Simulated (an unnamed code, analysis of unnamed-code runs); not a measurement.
# A hop of Lu in SrMg2Sb2 (P-3m1), charge −1, part 3 of 3

Aim: the barrier of one jump in SrMg2Sb2 (P-3m1) at charge −1: Lu_Mg exchanging with V_Mg. The model is a cell of 40 host atoms with 1 site emptied and Lu put on another atom's site; Lu is the atom that moves.

unnamed code; plane-wave PAW DFT, PBEsol; nudged elastic band between two relaxed defect structures at fixed charge in a uniform background.

So far: Starting point; Relaxation of the start point, charge −1; Relaxation of the end point, charge −1.

**4. Nudged elastic band, charge −1**

5 movable images are laid between the ends on a pair-potential path, which keeps atoms from colliding in the first guess. Each image feels the true force across the path and a spring force along it. The highest image is set to climb to the top of the path.

This step: plane-wave PAW DFT, PBEsol; nudged elastic band between two relaxed defect structures at fixed charge in a uniform background.

qm1.neb/input.yaml

```yaml
crystal:
  lattice:
    - [9.39231078, 0.0, 0.0]
    - [-4.69615539, 8.13397974, 0.0]
    - [0.0, 0.0, 15.49729781]
  atoms:
    - { symbol: Sr, position: [-0.00133868, -0.00270385, -0.00093623] }
    - { symbol: Mg, position: [0.33222138, 0.16832137, 0.19166577] }
    - { symbol: Mg, position: [0.16484818, 0.33053497, 0.314989] }
    - { symbol: Sb, position: [0.16439773, 0.3290351, 0.12705794] }
    - { symbol: Sb, position: [0.33473026, 0.16715179, 0.37547986] }
    - { symbol: Sr, position: [-0.00099497, -0.00097775, 0.50350864] }
    - { symbol: Mg, position: [0.32331183, 0.16003511, 0.67866288] }
    - { symbol: Lu, position: [0.17873204, 0.35817816, 0.80988624] }
    - { symbol: Sb, position: [0.16733298, 0.33545394, 0.62447563] }
    - { symbol: Sb, position: [0.32897134, 0.16878009, 0.86362352] }
    - { symbol: Sr, position: [-0.00879305, 0.50125282, 0.00323774] }
    - { symbol: Mg, position: [0.33276683, 0.66575024, 0.18259336] }
    - { symbol: Mg, position: [0.16848988, 0.83643395, 0.31448915] }
    - { symbol: Sb, position: [0.16903363, 0.83843546, 0.12466899] }
    - { symbol: Sb, position: [0.33284708, 0.6663164, 0.36709734] }
    - { symbol: Sr, position: [0.00838163, 0.50529899, 0.50541103] }
    - { symbol: Mg, position: [0.17299227, 0.81762493, 0.80611096] }
    - { symbol: Sb, position: [0.16271708, 0.83317765, 0.62401333] }
    - { symbol: Sb, position: [0.33597421, 0.67244188, 0.89964138] }
    - { symbol: Sr, position: [0.50582629, 0.01227111, 0.00597855] }
    - { symbol: Mg, position: [0.83574845, 0.16837147, 0.19156639] }
    - { symbol: Mg, position: [0.66635426, 0.33355266, 0.32009454] }
    - { symbol: Sb, position: [0.66747439, 0.33546628, 0.1343802] }
    - { symbol: Sb, position: [0.8315382, 0.16715908, 0.37530426] }
    - { symbol: Sr, position: [0.4928368, -0.01382366, 0.50967996] }
    - { symbol: Mg, position: [0.83606232, 0.16008995, 0.67875104] }
    - { symbol: Mg, position: [0.66683085, 0.33434988, 0.80669507] }
    - { symbol: Sb, position: [0.66505839, 0.33068718, 0.62249468] }
    - { symbol: Sb, position: [0.83918167, 0.16893593, 0.86375456] }
    - { symbol: Sr, position: [0.5097559, 0.50124538, 0.00316734] }
    - { symbol: Mg, position: [0.83580685, 0.67219472, 0.18967163] }
    - { symbol: Mg, position: [0.66715562, 0.83653015, 0.31427576] }
    - { symbol: Sb, position: [0.66905002, 0.83850516, 0.1243923] }
    - { symbol: Sb, position: [0.83415312, 0.66939673, 0.37370679] }
    - { symbol: Sr, position: [0.49636354, 0.50544096, 0.50546433] }
    - { symbol: Mg, position: [0.83749658, 0.67547049, 0.68237767] }
    - { symbol: Mg, position: [0.64441224, 0.81781616, 0.80636166] }
    - { symbol: Sb, position: [0.66964042, 0.83310799, 0.62433255] }
    - { symbol: Sb, position: [0.83075089, 0.66173113, 0.87111066] }
total_charge: -1
basis:
  ecutwfc: 420
  xc_grid: 2
hamiltonian:
  xc: pbesol
kpoints:
  mp_grid: { grid: [1, 1, 1] }
scf:
  occupations: { method: fermi_dirac, width: 0.01 }
  max_iter: 150
output:
  forces: true
neb:
  images: 5
  f_tol: 0.03
  climbing: true
  initial_path: idpp
  max_iterations: 45
  order_check: false
  final_atoms:
    - { symbol: Sr, position: [0.00820264, 0.01700125, -0.00596348] }
    - { symbol: Mg, position: [0.33222052, 0.1659855, 0.18973132] }
[... 4 atom lines left out ...]
    - { symbol: Mg, position: [0.32770582, 0.18468197, 0.69700696] }
    - { symbol: Lu, position: [0.32147003, 0.64344527, 0.69454902] }
    - { symbol: Sb, position: [0.16463091, 0.32986469, 0.60392183] }
    - { symbol: Sb, position: [0.33790445, 0.16977339, 0.87912197] }
[... 6 atom lines left out ...]
    - { symbol: Mg, position: [0.17729045, 0.84235467, 0.8251542] }
    - { symbol: Sb, position: [0.17208997, 0.83333742, 0.6404169] }
    - { symbol: Sb, position: [0.33355089, 0.66768334, 0.88014802] }
[... 6 atom lines left out ...]
    - { symbol: Mg, position: [0.85646306, 0.18475313, 0.69707737] }
[... 2 atom lines left out ...]
    - { symbol: Sb, position: [0.8310841, 0.16971725, 0.87921398] }
[... 5 atom lines left out ...]
    - { symbol: Sr, position: [0.50978603, 0.50162979, 0.50044684] }
[... 1 atom line left out ...]
    - { symbol: Mg, position: [0.6644887, 0.842351, 0.82517221] }
    - { symbol: Sb, position: [0.66073277, 0.83337607, 0.64043605] }
    - { symbol: Sb, position: [0.83542983, 0.67135856, 0.88080439] }
```

Run with:

```sh
$ dft run input.yaml --threads 4 --pin off --max-ram 7536MiB --backend cpu --events-out ev --progress --plain --runs-dir out
```

Numbers of over 12 decimals in the logs are rounded to 6 here.

Output:

```text
[...]
Warning: neb: disabling space-group detection — the band's intermediate images generally break the endpoint symmetry, so no spatial operation reduces the k-mesh or symmetrises the density, except that a semilocal band can use its path's symmetry ahead of [...]
[...]
parallel-image band execution: 2 concurrent image workers
NEB image 0
Crystal: 39 atoms, lattice volume = 1183.945 Å³
Basis set: ecut = 420 eV, 23175 PW (Γ), exchange–correlation on 128×128×216 points (8 copies of the dense FFT grid, shifted against one another)
Bands: 292, of which v1, the nominal top of the filled ones, is band 243 counted from 1 (242 counted from 0)
Symmetry: 1 space group operations
k-points: 1
[...]
SCF iter   1: F=—  HF=-171860.108739 eV  |F-HF|=—  |Δ(HF+E_count)|=         —  Δρ=7.39e-3  dr2=6.58e-1  ethr=1.77e-3  ⟨swp⟩=11.0  Hψ=1553  notcnv=0  defer=7
[...]
SCF iter  10: F=-171859.837786 eV  HF=-171859.837786 eV  |F-HF|=5.47e-8  |Δ(HF+E_count)|=   6.71e-8  Δρ=1.56e-6  dr2=9.56e-8  ethr=2.06e-11  ⟨swp⟩=6.0  Hψ=1262  notcnv=0
SCF 1 converged in 10 iterations: F = -171859.837786 eV  dr2 = 9.56e-8
[...]
NSCF: frozen V_eff on 1 k-points
NEB image 6
SCF iter   1: F=—  HF=-171860.108924 eV  |F-HF|=—  |Δ(HF+E_count)|=         —  Δρ=7.39e-3  dr2=6.60e-1  ethr=1.77e-3  ⟨swp⟩=10.0  Hψ=1473  notcnv=0  defer=16
[...]
SCF iter  10: F=-171859.837667 eV  HF=-171859.837667 eV  |F-HF|=5.40e-8  |Δ(HF+E_count)|=   6.86e-8  Δρ=1.55e-6  dr2=9.36e-8  ethr=2.06e-11  ⟨swp⟩=5.0  Hψ=1260  notcnv=0
SCF 2 converged in 10 iterations: F = -171859.837667 eV  dr2 = 9.36e-8
[...]
NEB end point (image 0): max|allowed force component| = 1.396e-2 eV/Å (the criterion of neb.relax_end_points is 1.000e-2)
NEB end point (image 6): max|allowed force component| = 1.306e-2 eV/Å (the criterion of neb.relax_end_points is 1.000e-2)
NEB image 1
SCF iter   1: F=—  HF=-171859.591097 eV  |F-HF|=—  |Δ(HF+E_count)|=         —  Δρ=7.45e-3  dr2=7.11e-1  ethr=1.77e-3  ⟨swp⟩=11.0  Hψ=1554  notcnv=0  defer=6
[...]
SCF iter  11: F=-171859.313373 eV  HF=-171859.313373 eV  |F-HF|=2.00e-8  |Δ(HF+E_count)|=   2.53e-9  Δρ=6.87e-7  dr2=1.70e-8  ethr=2.06e-11  ⟨swp⟩=5.0  Hψ=1071  notcnv=0
SCF 3 converged in 11 iterations: F = -171859.313373 eV  dr2 = 1.70e-8
NEB image 2
SCF iter   1: F=—  HF=-171858.723955 eV  |F-HF|=—  |Δ(HF+E_count)|=         —  Δρ=7.58e-3  dr2=8.56e-1  ethr=1.77e-3  ⟨swp⟩=10.0  Hψ=1475  notcnv=0  defer=34
[...]
SCF iter  11: F=-171858.423114 eV  HF=-171858.423114 eV  |F-HF|=1.29e-8  |Δ(HF+E_count)|=   2.24e-9  Δρ=8.14e-7  dr2=1.49e-8  ethr=1.81e-11  ⟨swp⟩=5.0  Hψ=1087  notcnv=0
SCF 4 converged in 11 iterations: F = -171858.423114 eV  dr2 = 1.49e-8
NEB image 3
SCF iter   1: F=—  HF=-171858.276515 eV  |F-HF|=—  |Δ(HF+E_count)|=         —  Δρ=7.74e-3  dr2=9.96e-1  ethr=1.77e-3  ⟨swp⟩=11.0  Hψ=1760  notcnv=0  defer=7
[...]
SCF iter  11: F=-171857.968962 eV  HF=-171857.968962 eV  |F-HF|=1.50e-8  |Δ(HF+E_count)|=   6.55e-9  Δρ=9.42e-7  dr2=2.32e-8  ethr=2.06e-11  ⟨swp⟩=5.0  Hψ=1187  notcnv=0
SCF 5 converged in 11 iterations: F = -171857.968962 eV  dr2 = 2.32e-8
NEB image 4
SCF iter   1: F=—  HF=-171858.711543 eV  |F-HF|=—  |Δ(HF+E_count)|=         —  Δρ=7.60e-3  dr2=8.74e-1  ethr=1.77e-3  ⟨swp⟩=10.0  Hψ=1475  notcnv=0  defer=15
[...]
SCF iter  11: F=-171858.407667 eV  HF=-171858.407667 eV  |F-HF|=2.21e-8  |Δ(HF+E_count)|=   8.21e-9  Δρ=8.21e-7  dr2=2.45e-8  ethr=2.06e-11  ⟨swp⟩=5.0  Hψ=1074  notcnv=0
SCF 6 converged in 11 iterations: F = -171858.407667 eV  dr2 = 2.45e-8
NEB image 5
SCF iter   1: F=—  HF=-171859.572834 eV  |F-HF|=—  |Δ(HF+E_count)|=         —  Δρ=7.46e-3  dr2=7.12e-1  ethr=1.77e-3  ⟨swp⟩=11.0  Hψ=1555  notcnv=0  defer=8
[...]
SCF iter  11: F=-171859.294893 eV  HF=-171859.294893 eV  |F-HF|=1.69e-8  |Δ(HF+E_count)|=   2.85e-9  Δρ=7.47e-7  dr2=1.81e-8  ethr=2.06e-11  ⟨swp⟩=5.0  Hψ=1179  notcnv=0
SCF 7 converged in 11 iterations: F = -171859.294893 eV  dr2 = 1.81e-8
NEB iter   1: max|band force component| = 1.697e0 eV/Å  barrier→ = 1.8688 eV  barrier← = 1.8687 eV  Δτ_max = 0.2000 Å  (75 SCF iters)
NEB image 1
[...]
SCF iter  11: F=-171859.671786 eV  HF=-171859.671786 eV  |F-HF|=2.04e-10  |Δ(HF+E_count)|=   1.14e-9  Δρ=5.51e-7  dr2=9.94e-9  ethr=2.06e-11  ⟨swp⟩=6.0  Hψ=1058  notcnv=0
SCF 8 converged in 11 iterations: F = -171859.671786 eV  dr2 = 9.94e-9
NEB image 2
[...]
SCF iter  10: F=-171859.024277 eV  HF=-171859.024277 eV  |F-HF|=3.97e-8  |Δ(HF+E_count)|=   6.63e-8  Δρ=1.14e-6  dr2=7.05e-8  ethr=2.06e-11  ⟨swp⟩=6.0  Hψ=1295  notcnv=0
SCF 9 converged in 10 iterations: F = -171859.024277 eV  dr2 = 7.05e-8
NEB image 3
[...]
SCF iter  10: F=-171858.606747 eV  HF=-171858.606747 eV  |F-HF|=7.57e-10  |Δ(HF+E_count)|=   3.51e-8  Δρ=1.12e-6  dr2=3.99e-8  ethr=2.06e-11  ⟨swp⟩=5.0  Hψ=1435  notcnv=0
SCF 10 converged in 10 iterations: F = -171858.606747 eV  dr2 = 3.99e-8
NEB image 4
[...]
SCF iter  10: F=-171858.964729 eV  HF=-171858.964729 eV  |F-HF|=1.64e-8  |Δ(HF+E_count)|=   4.16e-8  Δρ=1.13e-6  dr2=4.85e-8  ethr=2.06e-11  ⟨swp⟩=6.0  Hψ=1287  notcnv=0
SCF 11 converged in 10 iterations: F = -171858.964729 eV  dr2 = 4.85e-8
NEB image 5
[...]
SCF iter  11: F=-171859.649954 eV  HF=-171859.649954 eV  |F-HF|=1.16e-9  |Δ(HF+E_count)|=   4.02e-9  Δρ=5.26e-7  dr2=7.92e-9  ethr=2.06e-11  ⟨swp⟩=5.0  Hψ=1068  notcnv=0
SCF 12 converged in 11 iterations: F = -171859.649954 eV  dr2 = 7.92e-9
NEB iter   2: max|band force component| = 9.481e-1 eV/Å  barrier→ = 1.2310 eV  barrier← = 1.2309 eV  Δτ_max = 0.1995 Å  (52 SCF iters)
NEB image 1
[...]
SCF iter  10: F=-171859.743193 eV  HF=-171859.743193 eV  |F-HF|=4.80e-9  |Δ(HF+E_count)|=   1.90e-8  Δρ=6.56e-7  dr2=1.98e-8  ethr=2.06e-11  ⟨swp⟩=5.0  Hψ=1067  notcnv=0
SCF 13 converged in 10 iterations: F = -171859.743193 eV  dr2 = 1.98e-8
NEB image 2
[...]
SCF iter  10: F=-171859.284228 eV  HF=-171859.284228 eV  |F-HF|=8.15e-9  |Δ(HF+E_count)|=   3.46e-8  Δρ=7.56e-7  dr2=2.63e-8  ethr=2.06e-11  ⟨swp⟩=6.0  Hψ=1266  notcnv=0
SCF 14 converged in 10 iterations: F = -171859.284228 eV  dr2 = 2.63e-8
NEB image 3
[...]
SCF iter  10: F=-171858.861889 eV  HF=-171858.861889 eV  |F-HF|=2.62e-10  |Δ(HF+E_count)|=   4.64e-8  Δρ=1.06e-6  dr2=3.17e-8  ethr=2.06e-11  ⟨swp⟩=6.0  Hψ=1283  notcnv=0
[...]
NEB iter  17: max|band force component| = 4.459e-2 eV/Å  barrier→ = 0.5822 eV  barrier← = 0.5821 eV  CI = image 3  Δτ_max = 0.2000 Å  (47 SCF iters)
NEB iter  18: max|band force component| = 7.581e-1 eV/Å  barrier→ = 0.6121 eV  barrier← = 0.6120 eV  CI = image 2  Δτ_max = 0.1004 Å  (44 SCF iters)
NEB iter  19: max|band force component| = 4.472e-1 eV/Å  barrier→ = 0.5983 eV  barrier← = 0.5982 eV  CI = image 3  Δτ_max = 0.0671 Å  (44 SCF iters)
NEB iter  20: max|band force component| = 7.183e-1 eV/Å  barrier→ = 0.5797 eV  barrier← = 0.5796 eV  CI = image 2  Δτ_max = 0.1993 Å  (40 SCF iters)
NEB iter  21: max|band force component| = 5.187e-1 eV/Å  barrier→ = 0.5790 eV  barrier← = 0.5789 eV  CI = image 3  Δτ_max = 0.0869 Å  (42 SCF iters)
NEB iter  22: max|band force component| = 6.027e-1 eV/Å  barrier→ = 0.5771 eV  barrier← = 0.5770 eV  CI = image 2  Δτ_max = 0.1136 Å  (42 SCF iters)
NEB iter  23: max|band force component| = 3.134e-2 eV/Å  barrier→ = 0.5782 eV  barrier← = 0.5780 eV  CI = image 2  Δτ_max = 0.0105 Å  (43 SCF iters)
NEB image 1
[...]
SCF iter   4: F=-171859.638068 eV  HF=-171859.638068 eV  |F-HF|=5.26e-8  |Δ(HF+E_count)|=   8.15e-9  Δρ=1.50e-6  dr2=6.49e-8  ethr=2.06e-11  ⟨swp⟩=7.0  Hψ=1385  notcnv=0
SCF 118 converged in 4 iterations: F = -171859.638068 eV  dr2 = 6.49e-8
NEB image 2
[...]
SCF iter   6: F=-171859.259701 eV  HF=-171859.259701 eV  |F-HF|=1.80e-9  |Δ(HF+E_count)|=   2.80e-8  Δρ=1.29e-6  dr2=2.31e-8  ethr=1.56e-11  ⟨swp⟩=6.0  Hψ=1077  notcnv=0
SCF 119 converged in 6 iterations: F = -171859.259701 eV  dr2 = 2.31e-8
NEB image 3
[...]
SCF iter   7: F=-171859.266035 eV  HF=-171859.266035 eV  |F-HF|=7.71e-9  |Δ(HF+E_count)|=   7.81e-8  Δρ=1.06e-6  dr2=3.29e-8  ethr=2.06e-11  ⟨swp⟩=6.0  Hψ=1333  notcnv=0
SCF 120 converged in 7 iterations: F = -171859.266035 eV  dr2 = 3.29e-8
NEB image 4
[...]
SCF iter   7: F=-171859.364989 eV  HF=-171859.364989 eV  |F-HF|=2.46e-8  |Δ(HF+E_count)|=   1.08e-7  Δρ=1.14e-6  dr2=2.72e-8  ethr=2.06e-11  ⟨swp⟩=6.0  Hψ=1154  notcnv=0
SCF 121 converged in 7 iterations: F = -171859.364989 eV  dr2 = 2.72e-8
NEB image 5
[...]
SCF iter   6: F=-171859.728870 eV  HF=-171859.728870 eV  |F-HF|=5.37e-8  |Δ(HF+E_count)|=   4.74e-9  Δρ=1.53e-6  dr2=3.02e-8  ethr=1.15e-11  ⟨swp⟩=6.0  Hψ=1100  notcnv=0
SCF 122 converged in 6 iterations: F = -171859.728870 eV  dr2 = 3.02e-8
NEB image 1
[...]
NEB image 3
[...]
NEB image 4
[...]
NEB image 5
[...]
NEB image 2
[...]
the band table was solved once a step of the walk had ended and its energy, with any forces and stress, was formed, with the checks that follow a solve (974 applications of the Hamiltonian). They found nothing against the state; [...]
NEB iter  24: max|band force component| = 1.773e-2 eV/Å  barrier→ = 0.5781 eV  barrier← = 0.5780 eV  CI = image 2  Δτ_max = 0.0000 Å  (30 SCF iters)
SCF converged after 6 iterations
Free energy (F): -171859.259701 eV
[...]
Internal energy: -171859.259701 eV  (E = F + TS)
E sigma→0 (E₀):  -171859.259701 eV
Fermi energy:    7.602727 eV
[...]
--- Forces (eV/Å), atoms counted from 1 ---
  atom   1  Sr    -0.00039416    -0.00020287     0.00010319
  atom   2  Mg    -0.00000373     0.00048789     0.00000677
  [... 4 atoms left out ...]
  atom   7  Mg     0.00087621    -0.00180948    -0.00030609
  atom   8  Lu     0.00169822    -0.00254033     0.00286198
  atom   9  Sb    -0.00029793     0.00241367    -0.00095064
  atom  10  Sb     0.00023532     0.00026120     0.00025389
  [... 6 atoms left out ...]
  atom  17  Mg     0.00109196     0.00054064     0.00034552
  [... 1 atom left out ...]
  atom  19  Sb    -0.00007778     0.00008870    -0.00240802
  [... 6 atoms left out ...]
  atom  26  Mg    -0.00087552    -0.00043224     0.00046864
  [... 2 atoms left out ...]
  atom  29  Sb     0.00252117     0.00190002    -0.00221016
  [... 7 atoms left out ...]
  atom  37  Mg    -0.00037703    -0.00010151     0.00046246
  atom  38  Sb    -0.00143628    -0.00128267     0.00003500
  [... 1 atom left out ...]
  max |Σ_I F_I| component: 9.81e-6 eV/Å
--- Band table (eV) ---
[...]
this run last wrote the band of iteration 24 to <dir>
--- NEB band (7 images, 24 band iterations, 1061 SCF iterations) ---
  forward barrier  = 0.578085 eV
  backward barrier = 0.577966 eV
  lagrangian_above_aufbau_ev (what the smearing adds, to first order; not taken off the barriers): saddle image -0.000000 eV, end points -0.000000 and -0.000000 eV
  climbing image's point = of an order that was not read
  energies are F+E_penalty+E_count in eV, relative to image 0
  image     s (Å)  Δ vs image 0  max|band force component| (eV/Å)
      0    0.0000      0.000000                                 —
      1    1.1313      0.199718                          9.177e-4
  *   2    2.2626      0.578085                          5.398e-3
      3    3.1065      0.571751                          1.773e-2
      4    3.9504      0.472797                          1.372e-2
      5    4.7943      0.108916                          1.988e-3
      6    5.6382      0.000119                                 —
  climbing-image geometry (image 2):
  cell:  # Å, volume = 1183.9450 Å³
    - [9.39231078, 0.0, 0.0]
    - [-4.69615539, 8.13397974, 0.0]
    - [0.0, 0.0, 15.49729781]
  atoms:
    - { symbol: Sr, position: [0.002537, 0.020748, -0.005647] }
    - { symbol: Mg, position: [0.332282, 0.171802, 0.190924] }
    - { symbol: Mg, position: [0.162426, 0.327399, 0.321524] }
    - { symbol: Sb, position: [0.159234, 0.334395, 0.135612] }
    - { symbol: Sb, position: [0.333446, 0.158886, 0.376668] }
    - { symbol: Sr, position: [-0.012454, -0.020323, 0.491441] }
    - { symbol: Mg, position: [0.312931, 0.143740, 0.688487] }
    - { symbol: Lu, position: [0.188559, 0.471842, 0.764784] }
    - { symbol: Sb, position: [0.163170, 0.305797, 0.600460] }
    - { symbol: Sb, position: [0.336812, 0.181767, 0.869467] }
    - { symbol: Sr, position: [-0.005971, 0.500701, 0.005045] }
    - { symbol: Mg, position: [0.336230, 0.676397, 0.176678] }
    - { symbol: Mg, position: [0.168116, 0.836396, 0.305316] }
    - { symbol: Sb, position: [0.174169, 0.850378, 0.112480] }
    - { symbol: Sb, position: [0.325082, 0.666877, 0.364627] }
    - { symbol: Sr, position: [-0.000586, 0.498301, 0.500597] }
    - { symbol: Mg, position: [0.172875, 0.837266, 0.837862] }
    - { symbol: Sb, position: [0.180671, 0.750755, 0.667182] }
    - { symbol: Sb, position: [0.353095, 0.693071, 0.913331] }
    - { symbol: Sr, position: [0.516415, 0.037049, 0.002830] }
    - { symbol: Mg, position: [0.832575, 0.167657, 0.196388] }
    - { symbol: Mg, position: [0.663943, 0.325529, 0.321699] }
    - { symbol: Sb, position: [0.672385, 0.341961, 0.139388] }
    - { symbol: Sb, position: [0.824958, 0.154264, 0.386985] }
    - { symbol: Sr, position: [0.487214, -0.024248, 0.509046] }
    - { symbol: Mg, position: [0.836770, 0.164577, 0.667980] }
    - { symbol: Mg, position: [0.664001, 0.340995, 0.807904] }
    - { symbol: Sb, position: [0.643061, 0.324373, 0.620458] }
    - { symbol: Sb, position: [0.877375, 0.218074, 0.846233] }
    - { symbol: Sr, position: [0.498764, 0.494254, 0.001811] }
    - { symbol: Mg, position: [0.842418, 0.681604, 0.182107] }
    - { symbol: Mg, position: [0.661832, 0.829502, 0.311500] }
    - { symbol: Sb, position: [0.675759, 0.846144, 0.126591] }
    - { symbol: Sb, position: [0.835890, 0.663148, 0.365222] }
    - { symbol: Sr, position: [0.502721, 0.509661, 0.503752] }
    - { symbol: Mg, position: [0.846068, 0.662652, 0.693229] }
    - { symbol: Mg, position: [0.656964, 0.839459, 0.810773] }
    - { symbol: Sb, position: [0.689731, 0.831771, 0.629166] }
    - { symbol: Sb, position: [0.820708, 0.672657, 0.881124] }
```

Elapsed: 18 min, on 4 threads of Intel Xeon Platinum 8175M at 2.50GHz (Skylake/Cascade Lake), shared host; peak memory 3 GiB; 58 min of CPU time.

In the SCF lines HF is the Harris–Foulkes energy and dr2 the Hartree energy of the density residual, in eV; the loop may stop once dr2 is under the threshold and the program's other checks hold. Hψ counts applications of the Hamiltonian.

Images along the path:

| image | path (Å) | energy (eV) | Lu8: x, y, z (Å) |
| --- | --- | --- | --- |
| 0 | 0.000 | 0.0000 | -0.003, 2.913, 12.551 |
| 1 | 1.131 | 0.1997 | -0.049, 3.220, 12.277 |
| 2 | 2.263 | 0.5781 | -0.445, 3.838, 11.852 |
| 3 | 3.107 | 0.5718 | -0.530, 4.172, 11.566 |
| 4 | 3.950 | 0.4728 | -0.162, 4.662, 11.238 |
| 5 | 4.794 | 0.1089 | -0.020, 5.018, 10.967 |
| 6 | 5.638 | 0.0001 | -0.002, 5.234, 10.764 |

Numbers from this step:

| Item | Value |
| --- | --- |
| free energy | -171859.2597 eV |
| barrier forward | 0.5781 eV |
| barrier backward | 0.5780 eV |
| end less start | 1.19e-4 eV |
| hop length | 2.929 Å |

Track of the atom that was set to move:

| image | x (Å) | y (Å) | z (Å) | nearest neighbour | distance (Å) |
| --- | --- | --- | --- | --- | --- |
| 0 | -0.003 | 2.913 | 12.55 | Sb | 2.879 |
| 1 | -0.049 | 3.22 | 12.28 | Sb | 2.901 |
| 2 | -0.445 | 3.838 | 11.85 | Sb | 2.933 |
| 3 | -0.53 | 4.172 | 11.57 | Sb | 2.929 |
| 4 | -0.162 | 4.662 | 11.24 | Sb | 2.909 |
| 5 | -0.02 | 5.018 | 10.97 | Sb | 2.896 |
| 6 | -0.002 | 5.234 | 10.76 | Sb | 2.883 |

The band met its tolerance of 0.03 eV/Å after 24 iterations, with image 2 on top (the start counts as 0). Lu8, which moves farthest between the ends, has 4 Sb at 2.88 to 2.91 Å nearest at the start and 4 Sb at 2.93 to 3.06 Å at the top.

**5. What came out**

```
barrier forward                         : 0.58 eV
barrier backward                        : 0.58 eV
end less start                          : 0.00 eV
hop length                              : 2.93 Å
band iterations, as the log counts them : 24
```

**Reading.** The top of the band lies 0.58 eV above the start and 0.58 eV above the end, which are alike in energy and neighbours. With an assumed prefactor of 1e13 per second it gives one hop a second along this one path at about 220 K; whether such hops link up through the crystal wasn't checked. The order of the top as a saddle was not checked for all atoms, so a bent path could be lower. No image-charge correction is applied; it largely cancels along a path if the charge stays localised alike. Limits: sampling at the zone centre alone can move energies of charged and open-shell states by tenths of an eV or more in cells of this size; spin–orbit coupling, which can matter with heavy atoms, is left out.

[Logs are printed without paths, hosts, clocks, repeated set-up lines and the standing remarks that a program may print on its own settings, such as how far it seeks lower states.]

[Hosts, paths, dates, database ids (printed as entryN), source tags and the programs' standing remarks are cut or masked in the printed files.]
